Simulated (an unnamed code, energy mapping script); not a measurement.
# EuZn: J from the energies of magnetic orders

How strongly do the moments of EuZn couple under PBE+U (6 eV)? The plan is to run several orders and fit a Heisenberg model.

Method: PBE with U = 6 eV on Eu f, ortho-atomic projectors; plane waves, U on orthogonalised atomic orbitals unless named otherwise, collinear spin, no spin–orbit coupling, in the unnamed code.

**1. The starting structure**

It takes space group Pm-3m (No. 221, cubic). Conventional cell: a = 3.808 Å, b = 3.808 Å, c = 3.808 Å, α = 90.00°, β = 90.00°, γ = 90.00°. Eu has 8 Zn at 3.30 Å nearest. Zn has 8 Eu at 3.30 Å nearest. Farther neighbours are not listed.

A Hubbard U penalises fractional filling of the shell. It raises the cost of virtual hops to the neighbours, so couplings that rest on such hops usually weaken.

**2. Run 1 (parallel; cell A, 4 atoms)**

Each cell gets its own parallel run on the same mesh, so that most of the mesh error cancels in the differences.

input.yaml

```yaml
crystal:
  lattice:
    - [3.808, 0.0, 0.0]
    - [0.0, 3.808, 0.0]
    - [0.0, 0.0, 7.616]
  atoms:
    - { symbol: Eu, position: [0.0, 0.0, 0.0], spin: 7.0 }
    - { symbol: Eu, position: [0.0, 0.0, 0.5], spin: 7.0 }
    - { symbol: Zn, position: [0.5, 0.5, 0.25] }
    - { symbol: Zn, position: [0.5, 0.5, 0.75] }
magnetization:
  spin_polarized: true
kpoints:
  mp_grid: { grid: [10, 10, 5] }
hamiltonian:
  xc: pbe
  hubbard:
    sites: [{ species: Eu, l: f, u_eff: 6.0 }]
    projectors: ortho-atomic
scf:
  occupations: { method: fermi_dirac, width: 0.1 }
  max_iter: 4
output:
  eigenvalues: true
```

On the command line:

```sh
$ dft run input.yaml --threads 4 --pin off --max-ram 8192MiB --backend cpu --events-out ev --progress --plain --runs-dir out
```

Numbers of over 12 decimals in the logs are rounded to 6 here.

The program printed:

```text
Engine: dft, aarch64-unknown-linux-gnu
Pseudopotentials: kind: paw
Pseudopotential: Eu, paw, valence charge 17, recommended cutoff 420 eV (normal), Eu.paw
Pseudopotential: Zn, paw, valence charge 12, recommended cutoff 420 eV (normal), Zn.paw
Functional definition: PBE
  parameter kappa = 0.804
  parameter beta = 0.066725
  exchange = pbe_x(kappa = kappa, mu = beta*pi^2/3)
  correlation = pbe_c(beta = beta)
Crystal: 4 atoms, lattice volume = 110.439 Å³
Basis set: ecut = 420 eV, 2153 PW (Γ)
Bands: 45, of which v1, the nominal top of the filled ones, is band 29 counted from 1 (28 counted from 0)
Symmetry: 32 space group operations
Space group: Pm-3m (ITA 221), of the structure as read, at distance tolerance 4.8e-5 Å
Magnetic group: BNS 221.92 (UNI 1594), of the structure as read, at distance tolerance 4.8e-5 Å
k-points: 63 of 500
Non-local potential: Eu, projectors of the file, l = 0: 3, l = 1: 2, l = 2: 2, l = 3: 3
Non-local potential: Zn, projectors of the file, l = 0: 2, l = 1: 2, l = 2: 3, l = 3: 1
PAW form: soft (Blöchl's): semilocal exchange-correlation on the pseudo side does not see the compensation charge
PAW one-centre angular grid: Eu, 590 points (default); XC on 64 Gauss nodes
PAW one-centre angular grid: Zn, 590 points (default); XC on 64 Gauss nodes
Initial density: superposition of atomic densities (chi_scale 0.1, normalization cell)
Initial wavefunctions: pseudopotential atomic-orbital guess
Functional: x = pbe(κ = 0.804, μ = 0.219515), c = pbe(β = 0.066725)
SCF iter   1: F=—  HF=-24168.792722 eV  |F-HF|=—  |Δ(HF+E_count)|=         —  Δρ=5.93e-2 (↑5.93e-2 ↓3.44e-2)  dr2=5.33e0  dr2_m=1.13e0  M=14.173 μB ∫|m|=14.182 μB  β_m=0.30  ethr=3.10e-3  ⟨swp⟩=5.9  Hψ=22928  notcnv=0  defer=104
preconditioner: auto → Kerker (q_TF=auto, 2.451 Å⁻¹)  [metal: Δε(μ)=0.050 eV  Ē_g=11.838 eV  σ=0.100 eV  W_gap=0.12  n_scr=28 (ndim 8)  ℏωp=26.0 eV  f_vac=0.000  D(μ)=2.64/eV (n_scr^D=16)]
spin=Collinear: Kerker preconditioning applied to the charge; magnetization (m = ρ↑ − ρ↓) channel mixes plain (no charge-response kernel on spin).
SCF iter   2: F=—  HF=-24169.252511 eV  |F-HF|=—  |Δ(HF+E_count)|=   4.60e-1  Δρ=3.55e-2 (↑3.55e-2 ↓2.14e-2)  dr2=1.92e0  dr2_m=4.72e-1  M=14.215 μB ∫|m|=14.224 μB  β_m=0.44  ethr=3.10e-3  ⟨swp⟩=1.1  Hψ=19999  notcnv=0
SCF iter   3: F=—  HF=-24171.112170 eV  |F-HF|=—  |Δ(HF+E_count)|=    1.86e0  Δρ=1.73e-2 (↑1.73e-2 ↓8.93e-3)  dr2=6.85e-1  dr2_m=7.66e-2  M=14.338 μB ∫|m|=14.353 μB  β_m=0.60  ethr=3.10e-3  ⟨swp⟩=1.1  Hψ=21936  notcnv=0
SCF iter   4: F=—  HF=-24171.530234 eV  |F-HF|=—  |Δ(HF+E_count)|=   4.18e-1  Δρ=5.61e-3 (↑5.49e-3 ↓5.61e-3)  dr2=8.05e-2  dr2_m=2.20e-3  M=14.401 μB ∫|m|=14.418 μB  β_m=0.56  ethr=1.18e-3  ⟨swp⟩=1.4  Hψ=22287  notcnv=0
Error: The SCF iterations of this step reached `scf.max_iter` = 4, one limit on all its SCFs together (except those of a hybrid's exchange cycles): 4 were made. To continue, set `scf.max_iter` higher. A resumed run has the full limit again, but repeats what was not saved and can end so again
```

The job ended after 11 s (4 threads of Arm Neoverse V2, shared host; peak memory 0.73 GiB).

The run stopped without converging, so none of its numbers is a property of the system.

The program's message: “Error: The SCF iterations of this step reached `scf.max_iter` = 4, one limit on all its SCFs together (except those of a hybrid's exchange cycles): 4 were made. To continue, set `scf.max_iter` higher. …”

The fault put into the input: too few SCF iterations.

**3. Order 2: parallel, cell B of 4 atoms**

A new cell needs its own zero of energy.

input.yaml, the sections that differ from step 2:

```yaml
crystal:
  lattice:
    - [-3.808, 0.0, 0.0]
    - [0.0, 3.808, 3.808]
    - [0.0, 3.808, -3.808]
  atoms:
    - { symbol: Eu, position: [0.0, 0.0, 0.0], spin: 7.0 }
    - { symbol: Eu, position: [0.0, 0.5, 0.5], spin: 7.0 }
    - { symbol: Zn, position: [0.5, 0.5, 0.0] }
    - { symbol: Zn, position: [0.5, 0.0, 0.5] }
kpoints:
  mp_grid: { grid: [10, 7, 7] }
# magnetization, hamiltonian, scf, output: as in step 2
```

The program printed:

```text
[... 9 set-up lines as in the run before ...]
Crystal: 4 atoms, lattice volume = 110.439 Å³
Basis set: ecut = 420 eV, 2101 PW (Γ)
Bands: 45, of which v1, the nominal top of the filled ones, is band 29 counted from 1 (28 counted from 0)
[... 2 set-up lines as in the run before ...]
Magnetic group: BNS 221.92 (UNI 1594), of the structure as read, at distance tolerance 4.8e-5 Å
k-points: 60 of 490
[... 8 set-up lines as in the run before ...]
SCF iter   1: F=—  HF=-24168.769430 eV  |F-HF|=—  |Δ(HF+E_count)|=         —  Δρ=5.95e-2 (↑5.95e-2 ↓3.42e-2)  dr2=5.34e0  dr2_m=1.13e0  M=14.189 μB ∫|m|=14.196 μB  β_m=0.30  ethr=3.10e-3  ⟨swp⟩=6.0  Hψ=21482  notcnv=0  defer=92
preconditioner: auto → Kerker (q_TF=auto, 2.451 Å⁻¹)  [metal: Δε(μ)=0.014 eV  Ē_g=11.831 eV  σ=0.100 eV  W_gap=0.03  n_scr=30 (ndim 8)  ℏωp=26.0 eV  f_vac=0.000  D(μ)=2.68/eV (n_scr^D=18)]
spin=Collinear: Kerker preconditioning applied to the charge; magnetization (m = ρ↑ − ρ↓) channel mixes plain (no charge-response kernel on spin).
SCF iter   2: F=—  HF=-24169.205184 eV  |F-HF|=—  |Δ(HF+E_count)|=   4.36e-1  Δρ=3.57e-2 (↑3.57e-2 ↓2.12e-2)  dr2=1.92e0  dr2_m=4.74e-1  M=14.232 μB ∫|m|=14.239 μB  β_m=0.44  ethr=3.10e-3  ⟨swp⟩=1.1  Hψ=19066  notcnv=0
SCF iter   3: F=—  HF=-24171.113692 eV  |F-HF|=—  |Δ(HF+E_count)|=    1.91e0  Δρ=1.73e-2 (↑1.73e-2 ↓8.85e-3)  dr2=6.84e-1  dr2_m=7.71e-2  M=14.363 μB ∫|m|=14.374 μB  β_m=0.60  ethr=3.10e-3  ⟨swp⟩=1.0  Hψ=21108  notcnv=0
SCF iter   4: F=—  HF=-24171.529447 eV  |F-HF|=—  |Δ(HF+E_count)|=   4.16e-1  Δρ=5.64e-3 (↑5.49e-3 ↓5.64e-3)  dr2=8.07e-2  dr2_m=2.19e-3  M=14.435 μB ∫|m|=14.448 μB  β_m=0.56  ethr=1.18e-3  ⟨swp⟩=1.3  Hψ=21891  notcnv=0
Error: The SCF iterations of this step reached `scf.max_iter` = 4, one limit on all its SCFs together (except those of a hybrid's exchange cycles): 4 were made. To continue, set `scf.max_iter` higher. A resumed run has the full limit again, but repeats what was not saved and can end so again
```

Elapsed: 9.9 s, on 4 threads; peak memory 0.71 GiB.

No converged result was reached; the numbers in the log don't describe the system.

The program's message: “Error: The SCF iterations of this step reached `scf.max_iter` = 4, one limit on all its SCFs together (except those of a hybrid's exchange cycles): 4 were made. To continue, set `scf.max_iter` higher. …”

The fault put into the input: too few SCF iterations.

**4. Run 3 (parallel; cell C, 4 atoms)**

A new cell needs its own zero of energy.

input.yaml, the sections that differ from step 3:

```yaml
crystal:
  lattice:
    - [-3.808, 0.0, -3.808]
    - [0.0, -3.808, -3.808]
    - [-3.808, -3.808, 0.0]
  atoms:
    - { symbol: Eu, position: [0.5, 0.5, 0.5], spin: 7.0 }
    - { symbol: Eu, position: [0.0, 0.0, 0.0], spin: 7.0 }
    - { symbol: Zn, position: [0.25, 0.25, 0.25] }
    - { symbol: Zn, position: [0.75, 0.75, 0.75] }
kpoints:
  mp_grid: { grid: [9, 9, 9] }
# magnetization, hamiltonian, scf, output: as in step 3
```

The program printed:

```text
[... 9 set-up lines as in the run before ...]
Crystal: 4 atoms, lattice volume = 110.439 Å³
Basis set: ecut = 420 eV, 2109 PW (Γ)
[...]
SCF iter   4: F=—  HF=-24171.530070 eV  |F-HF|=—  |Δ(HF+E_count)|=   4.11e-1  Δρ=5.66e-3 (↑5.48e-3 ↓5.66e-3)  dr2=8.14e-2  dr2_m=2.04e-3  M=14.471 μB ∫|m|=14.481 μB  β_m=0.56  ethr=1.18e-3  ⟨swp⟩=1.4  Hψ=12268  notcnv=0
Error: The SCF iterations of this step reached `scf.max_iter` = 4, one limit on all its SCFs together (except those of a hybrid's exchange cycles): 4 were made. To continue, set `scf.max_iter` higher. A resumed run has the full limit again, but repeats what was not saved and can end so again
```

The job ended after 6.1 s (4 threads; peak memory 0.57 GiB).

The run stopped without converging, so none of its numbers is a property of the system.

The program's message: “Error: The SCF iterations of this step reached `scf.max_iter` = 4, one limit on all its SCFs together (except those of a hybrid's exchange cycles): 4 were made. To continue, set `scf.max_iter` higher. …”

The fault put into the input: too few SCF iterations.

**5. Run 4 (parallel; cell D, 6 atoms)**

The parallel order again, as the reference for this cell.

input.yaml, the sections that differ from step 4:

```yaml
crystal:
  lattice:
    - [3.808, 0.0, 3.808]
    - [0.0, -3.808, -3.808]
    - [3.808, 3.808, -3.808]
  atoms:
    - { symbol: Eu, position: [0.0, 0.0, 0.0], spin: 7.0 }
    - { symbol: Eu, position: [0.333333333, 0.666666667, 0.666666667], spin: 7.0 }
    - { symbol: Eu, position: [0.666666667, 0.333333333, 0.333333333], spin: 7.0 }
    - { symbol: Zn, position: [0.333333333, 0.666666667, 0.166666667] }
    - { symbol: Zn, position: [0.666666667, 0.333333333, 0.833333333] }
    - { symbol: Zn, position: [0.0, 0.0, 0.5] }
kpoints:
  mp_grid: { grid: [8, 8, 6] }
# magnetization, hamiltonian, scf, output: as in step 4
```

The program printed:

```text
[... 9 set-up lines as in the run before ...]
Crystal: 6 atoms, lattice volume = 165.658 Å³
Basis set: ecut = 420 eV, 3185 PW (Γ)
[...]
SCF iter   4: F=—  HF=-36257.282779 eV  |F-HF|=—  |Δ(HF+E_count)|=   6.23e-1  Δρ=5.64e-3 (↑5.51e-3 ↓5.64e-3)  dr2=1.21e-1  dr2_m=3.34e-3  M=21.681 μB ∫|m|=21.698 μB  β_m=0.56  ethr=1.18e-3  ⟨swp⟩=1.3  Hψ=28464  notcnv=0
Error: The SCF iterations of this step reached `scf.max_iter` = 4, one limit on all its SCFs together (except those of a hybrid's exchange cycles): 4 were made. To continue, set `scf.max_iter` higher. A resumed run has the full limit again, but repeats what was not saved and can end so again
```

Elapsed: 22 s, on 4 threads; peak memory 1.1 GiB.

The run stopped without converging, so none of its numbers is a property of the system.

The program's message: “Error: The SCF iterations of this step reached `scf.max_iter` = 4, one limit on all its SCFs together (except those of a hybrid's exchange cycles): 4 were made. To continue, set `scf.max_iter` higher. …”

The fault put into the input: too few SCF iterations.

**6. Parallel start in cell E (6 atoms)**

A new cell needs its own zero of energy.

input.yaml, the sections that differ from step 5:

```yaml
crystal:
  lattice:
    - [-3.808, 0.0, 0.0]
    - [0.0, 3.808, 3.808]
    - [0.0, 3.808, -7.616]
  atoms:
    - { symbol: Eu, position: [0.0, 0.0, 0.0], spin: 7.0 }
    - { symbol: Eu, position: [0.0, 0.333333333, 0.666666667], spin: 7.0 }
    - { symbol: Eu, position: [0.0, 0.666666667, 0.333333333], spin: 7.0 }
    - { symbol: Zn, position: [0.5, 0.5, 0.0] }
    - { symbol: Zn, position: [0.5, 0.833333333, 0.666666667] }
    - { symbol: Zn, position: [0.5, 0.166666667, 0.333333333] }
kpoints:
  mp_grid: { grid: [10, 8, 8] }
# magnetization, hamiltonian, scf, output: as in step 5
```

The program printed:

```text
[... 9 set-up lines as in the run before ...]
Crystal: 6 atoms, lattice volume = 165.658 Å³
Basis set: ecut = 420 eV, 3195 PW (Γ)
[...]
SCF iter   4: F=—  HF=-36257.284795 eV  |F-HF|=—  |Δ(HF+E_count)|=   6.24e-1  Δρ=5.65e-3 (↑5.52e-3 ↓5.65e-3)  dr2=1.22e-1  dr2_m=3.32e-3  M=21.666 μB ∫|m|=21.684 μB  β_m=0.56  ethr=1.18e-3  ⟨swp⟩=1.3  Hψ=69995  notcnv=0
Error: The SCF iterations of this step reached `scf.max_iter` = 4, one limit on all its SCFs together (except those of a hybrid's exchange cycles): 4 were made. To continue, set `scf.max_iter` higher. A resumed run has the full limit again, but repeats what was not saved and can end so again
```

Wall time 56 s (4 threads); peak memory 2.1 GiB.

The run stopped without converging, so none of its numbers is a property of the system.

The program's message: “Error: The SCF iterations of this step reached `scf.max_iter` = 4, one limit on all its SCFs together (except those of a hybrid's exchange cycles): 4 were made. To continue, set `scf.max_iter` higher. …”

The fault put into the input: too few SCF iterations.

**7. From energies to couplings**

Each energy difference is a sum of couplings weighted by the pairs that the order reverses. A few near shells are fitted to the differences by least squares. Energies are those extrapolated to zero occupation width, not the free energies F.

No pair of orders in one cell converged with its signs kept, so no coupling can be fitted.

**8. What came out**

| Item | Value |
| --- | --- |
| couplings | not obtained |

The runs did not converge or finish, so there are no energies to compare. The fault in the inputs: too few SCF iterations.

1 further run of the session is left out of this account and of its counts and ranges: runs hit by known faults of a program or its files, repeats, responses too ill-conditioned to give a U, cells squeezed past sense, harmless faults, or fits whose shells could not be counted again from the structure.

[Logs and program files are shortened in this print: banners, set-up blocks, solver, clock and traceback lines can be left out without a mark of their own.]

[Logs are printed without paths, hosts, clocks, repeated set-up lines and the standing remarks that a program may print on its own settings, such as how far it seeks lower states.]

[Hosts, paths, dates, database ids (printed as entryN), source tags and the programs' standing remarks are cut or masked in the printed files.]

[Where a cell is said to come from a database of computed structures, the database is the Materials Project.]
